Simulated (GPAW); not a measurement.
An input for GPAW 26.7.0 (Cl (Cmce)):

```python
import json
import numpy as np
from gpaw.mpi import world
from gpaw.response.g0w0 import G0W0

gw = G0W0('full.gpw',
    filename='gw',
    kpts=[0, 12],
    bands=(12, 16),
    ecut=80.0,
    integrate_gamma='WS',
    ppa=True,
    ecut_extrapolation=True)
gw.calculate()
res = {mode: {k: v for k, v in r.items() if k != 'sigma_eskwn'}
       for mode, r in gw.all_results.items()}

if world.rank == 0:
    with open('result.json', 'w') as f:
        json.dump(res, f, default=lambda x: x.tolist())
```

```sh
mpirun -n 4 gpaw python run.py
```

The stored states that it reads are on a 4×4×2 mesh. The structure is orthorhombic, space group Cmce (No. 64). The conventional cell has a = 6.290 Å, b = 4.500 Å, c = 8.210 Å, α = 90.00°, β = 90.00°, γ = 90.00°. Nearest to Cl lie 1 Cl at 2.02 Å.

Q: How long will it take on 4 MPI ranks of Arm Neoverse V1, shared host, and how much memory?

It took 98 s; on shared hardware allow 49 s to 3.3 min. Peak host memory was 1.1 GiB.

The screening grows as filled bands × empty bands × pairs of k points, times the square of the screening basis for the matrix.

[Paths, hosts, dates, memory and timing lines, banners, echoed tables and standing remarks are left out of the program output.]

[Logs are printed without paths, hosts, clocks, repeated set-up lines and the standing remarks that a program may print on its own settings, such as how far it seeks lower states.]

[Runs of the session that timed out or met a known fault of the program may be left out.]

[Hosts, paths, dates, database ids (printed as entryN), source tags and the programs' standing remarks are cut or masked in the printed files.]
